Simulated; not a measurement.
**GaP (P6_3mc): the dielectric response by several routes**

Wanted: ε∞ of GaP (P6_3mc) from perturbation theory, a sum over states and the RPA step of G0W0, with cost.

Method: linear response on r2SCAN, plane waves, PAW.

## Step 1: Set-up

The structure is hexagonal, space group P6_3mc (No. 186). The conventional cell has a = 3.842 Å, b = 3.842 Å, c = 6.333 Å, α = 90.00°, β = 90.00°, γ = 120.00°. Nearest to Ga lie 4 P at 2.36 to 2.37 Å. Nearest to P lie 4 Ga at 2.36 to 2.37 Å. Farther neighbours are not listed.

The cell and positions are those that the Materials Project relaxed with its own functionals (PBE, PBE+U or r2SCAN), kept fixed. This is not the form that GaP usually takes at ambient conditions.

## Step 2: Response to a homogeneous field

The response to a uniform field gives ε∞, a yardstick for the screening that GW builds on its mesh.

This step: dielectric response by perturbation theory, r2SCAN, plane waves, PAW; PAW set soft_1.

File input.yaml:

```yaml
crystal:
  lattice:
    - [3.8417188846, 0.0, 0.0]
    - [-1.9208594423, 3.3270261483, 0.0]
    - [0.0, 0.0, 6.33293273]
  atoms:
    - { symbol: Ga, position: [0.66666667, 0.33333333, 0.50005449] }
    - { symbol: Ga, position: [0.33333333, 0.66666667, 5.449e-05] }
    - { symbol: P, position: [0.66666667, 0.33333333, 0.87394551] }
    - { symbol: P, position: [0.33333333, 0.66666667, 0.37394551] }
kpoints:
  mp_grid: { grid: [6, 6, 4] }
hamiltonian:
  xc: r2scan
  pseudopotentials: { kind: paw, paw: { folder: soft_1 } }
scf:
  occupations: { method: fixed }
dielectric: {}
```

Run with:

```console
dft run input.yaml --threads 3 --pin off --max-ram 92160MiB --backend cuda --events-out ev --progress --plain --runs-dir out --devices 1 --max-vram 13GiB
```

Numbers of over 12 decimals in the logs are rounded to 6 here.

Output:

```text
GPUs: using 1 of 1 available (devices: 1).
Engine: dft, x86_64-unknown-linux-gnu
Pseudopotentials: kind: paw
Pseudopotential: Ga, paw, valence charge 13, recommended cutoff 500 eV (meta_gga), soft_1/Ga.paw
Pseudopotential: P, paw, valence charge 5, recommended cutoff 500 eV (meta_gga), soft_1/P.paw
Functional definition: r2SCAN
  parameter k0 = 0.174
  parameter k1 = 0.065
  parameter a1 = 4.9479
  exchange = r2scan_x(k0 = k0, k1 = k1, a1 = a1)
  correlation = r2scan_c
device memory: the entry about to start is reckoned to put 2.3 GiB on a device that reports 54.9 GiB free (of which the cap on the GPU budget leaves the run 13.0 GiB)
GPU FFT provider: cuFFT
GPU libraries: cuBLAS 13.8.2, cuFFT 12.4.0, cuSOLVER 12.3.4
Crystal: 4 atoms, lattice volume = 80.944 Å³
Basis set: ecut = 500 eV, 2033 PW (Γ), exchange–correlation on 120×120×192 points (64 copies of the dense FFT grid, shifted against one another)
Bands: 22, of which v1, the nominal top of the filled ones, is band 18 counted from 1 (17 counted from 0)
Symmetry: 12 space group operations
k-points: 47 of 144 (irreducible under 2 space group operations, time reversal used)
Non-local potential: Ga, projectors of the file, l = 0: 2, l = 1: 2, l = 2: 3, l = 3: 1
Non-local potential: P, projectors of the file, l = 0: 2, l = 1: 2, l = 2: 1
PAW form: soft (Blöchl's): semilocal exchange-correlation on the pseudo side does not see the compensation charge
PAW frozen core: Ga, regenerated for the run's functional (the file was generated under x = pbe(κ = 0.804, μ = 0.219515), c = pbe(β = 0.066725))
PAW frozen core: P, regenerated for the run's functional (the file was generated under x = pbe(κ = 0.804, μ = 0.219515), c = pbe(β = 0.066725))
PAW one-centre angular grid: Ga, 590 points (default); XC on 160 Gauss nodes
PAW one-centre angular grid: P, 302 points (default); XC on 160 Gauss nodes
Initial density: superposition of atomic densities (chi_scale 0.1, normalization cell, long waves kept (reshape's long-wave potential 0.00 eV rms))
Initial wavefunctions: pseudopotential atomic-orbital guess
GPU buffer pool allocated for 43200 grid points (all kernels)
GPU transforms: local potential and band sums: pruned to the plane-wave sphere, on 30×30×48
Functional: x = r2scan, c = r2scan; τ floored in thin density (d = 2e-4 eV/Å³)
SCF iter   1: F=—  HF=-9100.928914 eV  |F-HF|=—  |Δ(HF+E_count)|=         —  Δρ=5.03e-2  dr2=1.36e0  dr2_τ=3.46e-2  ethr=3.10e-3  ⟨swp⟩=5.0  Hψ=4392  notcnv=0  defer=92
preconditioner: auto → Resta (q_TF=auto, 2.384 Å⁻¹)  ε∞=3.9  [insulator: Δε(μ)=1.815 eV  Ē_g=14.567 eV  n_scr=22 (ndim 8)  ℏωp=24.8 eV  f_vac=0.000  ε∞_Penn≈3.9]
SCF iter   2: F=—  HF=-9100.896676 eV  |F-HF|=—  |Δ(HF+E_count)|=   3.22e-2  Δρ=2.85e-2  dr2=4.43e-1  dr2_τ=2.34e-3  ethr=3.10e-3  ⟨swp⟩=2.0  Hψ=1514  notcnv=0  defer=88
SCF iter   3: F=—  HF=-9100.929814 eV  |F-HF|=—  |Δ(HF+E_count)|=   3.31e-2  Δρ=3.28e-3  dr2=1.33e-2  dr2_τ=2.76e-4  ethr=1.23e-3  ⟨swp⟩=2.4  Hψ=1366  notcnv=0  defer=92
SCF iter   4: F=—  HF=-9100.930372 eV  |F-HF|=—  |Δ(HF+E_count)|=   5.58e-4  Δρ=2.28e-3  dr2=2.27e-3  dr2_τ=2.26e-5  ethr=3.70e-5  ⟨swp⟩=2.9  Hψ=2046  notcnv=0  defer=92
SCF iter   5: F=—  HF=-9100.929587 eV  |F-HF|=—  |Δ(HF+E_count)|=   7.85e-4  Δρ=6.14e-4  dr2=4.05e-4  dr2_τ=7.97e-6  ethr=6.31e-6  ⟨swp⟩=2.0  Hψ=1976  notcnv=0  defer=92
SCF iter   6: F=—  HF=-9100.929540 eV  |F-HF|=—  |Δ(HF+E_count)|=   4.76e-5  Δρ=1.80e-4  dr2=4.26e-5  dr2_τ=2.70e-7  ethr=1.13e-6  ⟨swp⟩=2.0  Hψ=1974  notcnv=0  defer=92
SCF iter   7: F=—  HF=-9100.929556 eV  |F-HF|=—  |Δ(HF+E_count)|=   1.68e-5  Δρ=3.92e-5  dr2=1.55e-6  dr2_τ=1.24e-8  ethr=1.18e-7  ⟨swp⟩=2.0  Hψ=1880  notcnv=0  defer=5
SCF iter   8: F=—  HF=-9100.929644 eV  |F-HF|=—  |Δ(HF+E_count)|=   8.72e-5  Δρ=6.97e-6  dr2=2.95e-8  dr2_τ=3.04e-10  ethr=4.29e-9  ⟨swp⟩=3.0  Hψ=1878  notcnv=0  defer=4
SCF iter   9: F=—  HF=-9100.929644 eV  |F-HF|=—  |Δ(HF+E_count)|=   1.22e-8  Δρ=9.87e-7  dr2=9.13e-10  dr2_τ=1.21e-11  ethr=8.18e-11  ⟨swp⟩=2.0  Hψ=1866  notcnv=0  defer=4
SCF iter  10: F=-9100.929644 eV  HF=-9100.929644 eV  |F-HF|=3.64e-12  |Δ(HF+E_count)|=  8.93e-10  Δρ=1.25e-7  dr2=1.26e-11  dr2_τ=2.14e-13  ethr=1.00e-12  ⟨swp⟩=5.8  Hψ=3993  notcnv=0
SCF 1 converged in 10 iterations: F = -9100.929644 eV  dr2 = 1.26e-11
  greatest PAW one-centre occupation: 0.993 electrons in one spin orbital (limit 2), on the Ga atom at site 1 (counted from 0), in its partial waves of l = 2
the response reads at least the filled bands of the reference SCF and the lowest empty band at each k-point, and that SCF's band table does not vouch for those bands. The notice of the band table in this run's record says why
device memory: the entry about to start is reckoned to put 0.1 GiB on a device that reports 50.1 GiB free (of which the cap on the GPU budget leaves the run 13.0 GiB)
device memory: the entry about to start is reckoned to put 2.9 GiB on a device that reports 50.1 GiB free (of which the cap on the GPU budget leaves the run 13.0 GiB)
DFPT response loops at Γ: preconditioner auto → Resta (q_TF=auto, 2.384 Å⁻¹)  ε∞=5.9 (no band partly filled); β = 1.00, the filter's whole step (`scf.mixing.beta` (0.50) is not read by the response loops at its default; to damp them type it under 1.00, their step now; it binds the ground state too); Broyden in place of MSR1
── the response to a field inside a basis, on 10×10×6 k-points: an SCF that follows is theirs, and a resumed run solves both again ──
device memory: the entry about to start is reckoned to put 0.4 GiB on a device that reports 44.2 GiB free (of which the cap on the GPU budget leaves the run 13.0 GiB)
GPU FFT provider: cuFFT
GPU libraries: cuBLAS 13.8.2, cuFFT 12.4.0, cuSOLVER 12.3.4
Bands: 19, of which v1, the nominal top of the filled ones, is band 18 counted from 1 (17 counted from 0)
k-points: 90 of 600 (irreducible under 4 space group operations, time reversal used)
Initial density: handed on by an earlier stage of this run
Initial wavefunctions: pseudopotential atomic-orbital guess (no wavefunctions were taken with the density)
GPU buffer pool allocated for 43200 grid points (all kernels)
GPU transforms: band sums: pruned to the plane-wave sphere, on 30×30×48
Eigensolver: Dense (90 Hₖ)
SCF iter   1: F=—  HF=-9100.933454 eV  |F-HF|=—  |Δ(HF+E_count)|=         —  Δρ=2.66e-4  dr2=6.05e-5  dr2_τ=1.48e-6  ethr=1.00e-1
preconditioner: auto → Resta (q_TF=auto, 2.384 Å⁻¹)  ε∞=4.4  [insulator: Δε(μ)=1.884 eV  Ē_g=13.377 eV  n_scr=22 (ndim 8)  ℏωp=24.8 eV  f_vac=0.021  ε∞_Penn≈4.4]
SCF iter   2: F=—  HF=-9100.933450 eV  |F-HF|=—  |Δ(HF+E_count)|=   4.31e-6  Δρ=1.67e-4  dr2=1.95e-5  dr2_τ=4.00e-7  ethr=1.68e-7
SCF iter   3: F=—  HF=-9100.933452 eV  |F-HF|=—  |Δ(HF+E_count)|=   2.48e-6  Δρ=5.13e-5  dr2=2.07e-6  dr2_τ=3.76e-8  ethr=5.43e-8
SCF iter   4: F=—  HF=-9100.933452 eV  |F-HF|=—  |Δ(HF+E_count)|=   7.03e-7  Δρ=1.56e-5  dr2=2.64e-7  dr2_τ=3.26e-9  ethr=5.74e-9
SCF iter   5: F=-9100.933452 eV  HF=-9100.933452 eV  |F-HF|=5.59e-9  |Δ(HF+E_count)|=   1.08e-7  Δρ=4.71e-6  dr2=1.33e-8  dr2_τ=2.01e-10  ethr=7.34e-10
SCF 1 converged in 5 iterations: F = -9100.933452 eV  dr2 = 1.33e-8
device memory: the entry about to start is reckoned to put 0.1 GiB (of the 0.1 GiB reckoned in all, the device holds 0.1 GiB already) on a device that reports 48.8 GiB free (of which the cap on the GPU budget leaves the run 12.9 GiB)
device memory: the entry about to start is reckoned to put 3.0 GiB on a device that reports 49.6 GiB free (of which the cap on the GPU budget leaves the run 12.9 GiB)
DFPT response loops at Γ: preconditioner auto → Resta (q_TF=auto, 2.384 Å⁻¹)  ε∞=5.6 (no band partly filled); β = 1.00, the filter's whole step (`scf.mixing.beta` (0.50) is not read by the response loops at its default; to damp them type it under 1.00, their step now; it binds the ground state too); Broyden in place of MSR1
SCF converged after 10 iterations
Free energy (F): -9100.929644 eV
Harris-Foulkes:  -9100.929644 eV  (|F-HF|=3.64e-12)
Internal energy: -9100.929644 eV  (E = F + TS)
E sigma→0 (E₀):  -9100.929644 eV
Fermi energy:    6.993993 eV
--- Per-component energies (eV) ---
  E_band       = -135.475490
  E_kinetic    = 360.311588
  E_local      = -3360.316056  (includes V_loc(G=0)·N_el)
  E_nonlocal   = -117.897587
  E_hartree    = 2039.305253
  E_xc         = -251.464451
  E_vxc        = -246.252223  (∫ρ·V_xc dr)
  E_paw        = -5146.444282  (= ΣΔE_a)
  E_vpaw       = -861.705591  (= ΣTr[D̂ρ^β])
  E_aug_tail   = 0.000064  (compensation charges beyond the density's cutoff)
  E_vtau       = 11.773895  (kinetic-family band-sum trace: ∫τ·v_τ [+ j·A + Jᵃ·Aᵃ] dr)
  E_ewald      = -2622.936358
  E_core_change = -1.487815  (= ΣΔE_core)
  E_smearing   = -0.000000  (= −TS)
  E_closure    = -0.000000  (closes the sum)
  Σ components = -9100.929644   (vs F -9100.929644, Δ=0.00e0)
--- Band table (eV; the first three rows and the last of 47) ---
  k-point 0: bands = [... 14 lower, 5.6914, 6.8032, 6.9940, 6.9940, 8.7318, 9.3735, 10.9138, 10.9138]
  k-point 1: bands = [... 14 lower, 5.8454, 5.8454, 6.7527, 6.7527, 8.9391, 10.1699, 11.1353, 11.1353]
  k-point 2: bands = [... 14 lower, 6.2581, 6.2581, 6.2581, 6.2581, 9.5300, 9.5300, 11.7165, 11.7165]
  k-point 46: bands = [... 14 lower, 3.0894, 3.7448, 4.4526, 5.1299, 9.8437, 10.7023, 11.1726, 11.9248]
--- Dielectric response (ions clamped): 3 representative field directions + reference, inside a basis on a mesh of 600 k-points (Σ response iterations 15) ---
  ε∞ (high-frequency dielectric tensor):
        9.041932    -0.000000    -0.000000
        0.000000     9.041932     0.000000
        0.000000     0.000000     9.416713
  Born effective charges Z* (e; rows j = field, columns β = displacement):
    site 0:
         2.04087    0.00000    0.00000
        -0.00000    2.04087   -0.00000
        -0.00000    0.00000    2.20225
    site 1:
         2.04087    0.00000    0.00000
        -0.00000    2.04087   -0.00000
         0.00000    0.00000    2.20225
    site 2:
        -2.04087   -0.00000    0.00000
         0.00000   -2.04087    0.00000
         0.00000    0.00000   -2.20225
    site 3:
        -2.04087   -0.00000   -0.00000
         0.00000   -2.04087    0.00000
        -0.00000   -0.00000   -2.20225
  Z* charge neutrality: 7.583e-3 e pre-enforcement
  solved inside a basis spanned on kpoints, on 10×10×6 k-points, its susceptibility summed on 14×14×8: ε∞ is read to err by 4.0e-2, Z* by 1.9e-2 e (field_mesh: kpoints solves on kpoints); Z* is corrected for what the basis lacks
```

Wall time 73 s (1 × NVIDIA H100 80GB HBM3 (shared by 6 runs) with 3 threads of AMD EPYC 7R13 (Zen 3), shared host); peak memory 2.5 GiB.

In the SCF lines HF is the Harris–Foulkes energy and dr2 the Hartree energy of the density residual, in eV; the loop may stop once dr2 is under the threshold and the program's other checks hold. Hψ counts applications of the Hamiltonian.

This step gave:

```
stated error of ε∞ : 0.04
```

One over ε∞ averages 0.11, well under the quarter of exact exchange in PBE0, which by this rule of thumb may open the gap too far.

High-frequency dielectric tensor:

```
9.04 0.00 0.00
0.00 9.04 0.00
0.00 0.00 9.42
```

Born effective charge (e), principal values of the symmetric part by kind of site:

```
atom  atoms with these values    low  middle   high   mean
 Ga1                        2   2.04    2.04   2.20   2.09
  P3                        2  -2.20   -2.04  -2.04  -2.09
```

In full for Ga1:

```
2.04 0.00 0.00
0.00 2.04 0.00
0.00 0.00 2.20
```

## Step 3: Independent-particle spectrum

The independent-particle spectrum shows where the oscillator strength lies, before excitons and local fields.

This step: independent-particle optics on r2SCAN, plane waves, PAW; PAW set soft_1.

Edit input.yaml of step 2 so:

```diff
@@ -11,3 +11,3 @@
 kpoints:
-  mp_grid: { grid: [6, 6, 4] }
+  mp_grid: { grid: [12, 12, 4] }
 hamiltonian:
@@ -17,2 +17,4 @@
   occupations: { method: fixed }
-dielectric: {}
+  n_extra_bands: 55
+output:
+  optics: { e_range: [0, 25], de: 0.1, sigma: 0.2 }
```

Output:

```text
[...]
GPUs: using 1 of 1 available (devices: 1).
[...]
GPU FFT provider: cuFFT
GPU libraries: cuBLAS 13.8.2, cuFFT 12.4.0, cuSOLVER 12.3.4
Crystal: 4 atoms, lattice volume = 80.944 Å³
Basis set: ecut = 500 eV, 2033 PW (Γ), exchange–correlation on 120×120×192 points (64 copies of the dense FFT grid, shifted against one another)
Bands: 73, of which v1, the nominal top of the filled ones, is band 18 counted from 1 (17 counted from 0)
Symmetry: 12 space group operations
[...]
k-points: 57 of 576 (time reversal used)
[...]
GPU buffer pool allocated for 43200 grid points (all kernels)
[...]
SCF iter   1: F=—  HF=-9100.940281 eV  |F-HF|=—  |Δ(HF+E_count)|=         —  Δρ=4.98e-2  dr2=1.34e0  dr2_τ=3.43e-2  ethr=3.10e-3  ⟨swp⟩=4.1  Hψ=14625  notcnv=0  defer=3012
[...]
SCF iter  10: F=-9100.944265 eV  HF=-9100.944265 eV  |F-HF|=1.82e-12  |Δ(HF+E_count)|=  3.64e-12  Δρ=3.74e-8  dr2=1.49e-12  dr2_τ=2.70e-14  ethr=1.00e-12  ⟨swp⟩=13.3  Hψ=33286  notcnv=0
SCF 1 converged in 10 iterations: F = -9100.944265 eV  dr2 = 1.49e-12
[...]
Optics k sum: 0 of 57 k-points
Optics k sum: 3 of 57 k-points
[...]
Optics k sum: 57 of 57 k-points
[...]
SCF converged after 10 iterations
Free energy (F): -9100.944265 eV
[...]
Internal energy: -9100.944265 eV  (E = F + TS)
E sigma→0 (E₀):  -9100.944265 eV
Fermi energy:    6.990664 eV
[...]
--- Band table (eV; the first three rows and the last of 57) ---
  k-point 0: bands = [... 14 lower, 5.6886, 6.7994, 6.9907, 6.9907, 8.7296, 9.3706, 10.9123, 10.9123, ... 51 higher]
  k-point 1: bands = [... 14 lower, 5.8426, 5.8426, 6.7495, 6.7495, 8.9368, 10.1671, 11.1338, 11.1338, ... 51 higher]
  k-point 2: bands = [... 14 lower, 6.2552, 6.2552, 6.2552, 6.2552, 9.5277, 9.5277, 11.7148, 11.7148, ... 51 higher]
  k-point 56: bands = [... 14 lower, 2.8823, 2.8823, 5.1598, 5.1598, 9.8099, 9.8099, 12.1217, 12.1217, ... 51 higher]
```

Wall time 1.9 min (1 × NVIDIA H100 80GB HBM3 (shared by 6 runs) with 3 threads); peak memory 1.9 GiB; 3.8 min of CPU time.

Numbers from this step:

| Item | Value |
| --- | --- |
| ε∞ without local fields (xx, yy, zz) | 9.284, 9.284, 9.621 |
| electrons in the f-sum (xx, yy, zz) | 19.30, 19.30, 19.33 |
| bands in the explicit sum (the static value is completed to all bands) | 73 |

The sum gives ε∞ = 9.28 and 9.62 without local fields.

The ε₂ has structure finer than the step of the table below, so its rows give means over 1 eV, whole bins alone (the curve runs from 0 to 25 eV). Peaks (eV: height): xx=yy 4.4: 28.0; zz 4.5: 26.1, 5.5: 18.9.

Independent particles, no local fields, Gaussian width 0.2 eV. Table of ε₂ by photon energy; means over each step:

```
photon energy (eV)   xx=yy      zz
                 1       0       0
                 2  0.0569  0.0169
                 3    2.61    2.91
                 4    15.4    18.7
                 5    19.5    18.2
                 6    13.2    13.0
                 7    6.31    5.61
                 8    3.72    3.37
                 9    2.41    2.69
                10    1.60    1.68
                11    1.10   0.981
                12   0.688   0.709
                13   0.466   0.548
                14   0.391   0.428
                15   0.304   0.329
                16   0.207   0.216
                17   0.216   0.198
                18   0.241   0.191
                19   0.210   0.182
                20   0.209   0.211
                21   0.173   0.165
                22   0.143   0.141
                23   0.116   0.132
                24   0.107   0.106
```

Independent particles, no local fields, Gaussian width 0.2 eV. The loss function by photon energy; read off at these points:

```
photon energy (eV)    xx=yy       zz
               2.0   5.7e-5        0
               3.0  0.00689  0.00567
               4.0   0.0186   0.0293
               5.0   0.0618   0.0696
               6.0   0.0639   0.0641
               7.0   0.0896   0.0854
               8.0    0.118    0.151
               9.0    0.152    0.157
              10.0    0.184    0.180
              11.0    0.255    0.242
              12.0    0.292    0.351
              13.0    0.475    0.520
              14.0    0.849    0.811
              15.0     1.38     1.29
              16.0     3.25     2.66
              16.5     5.60     5.14
              16.6     5.49     5.44
              17.0     3.90     4.76
              18.0     3.05     3.60
              19.0     1.80     1.48
              20.0     1.68     1.59
              21.0     1.25     1.19
              22.0    0.798    0.715
              23.0    0.501    0.563
              24.0    0.371    0.379
              25.0    0.304    0.286
```

(Continued in part 2 of 2.)

[Paths, hosts, dates, memory and timing lines, banners, echoed tables and standing remarks are left out of the program output.]

[Logs are printed without paths, hosts, clocks, repeated set-up lines and the standing remarks that a program may print on its own settings, such as how far it seeks lower states.]

[Runs of the session that timed out or met a known fault of the program may be left out.]

[Cells called generated may have been cut or substituted from an entry of the Crystallography Open Database or the Materials Project.]

[Hosts, paths, dates, database ids (printed as entryN), source tags and the programs' standing remarks are cut or masked in the printed files.]
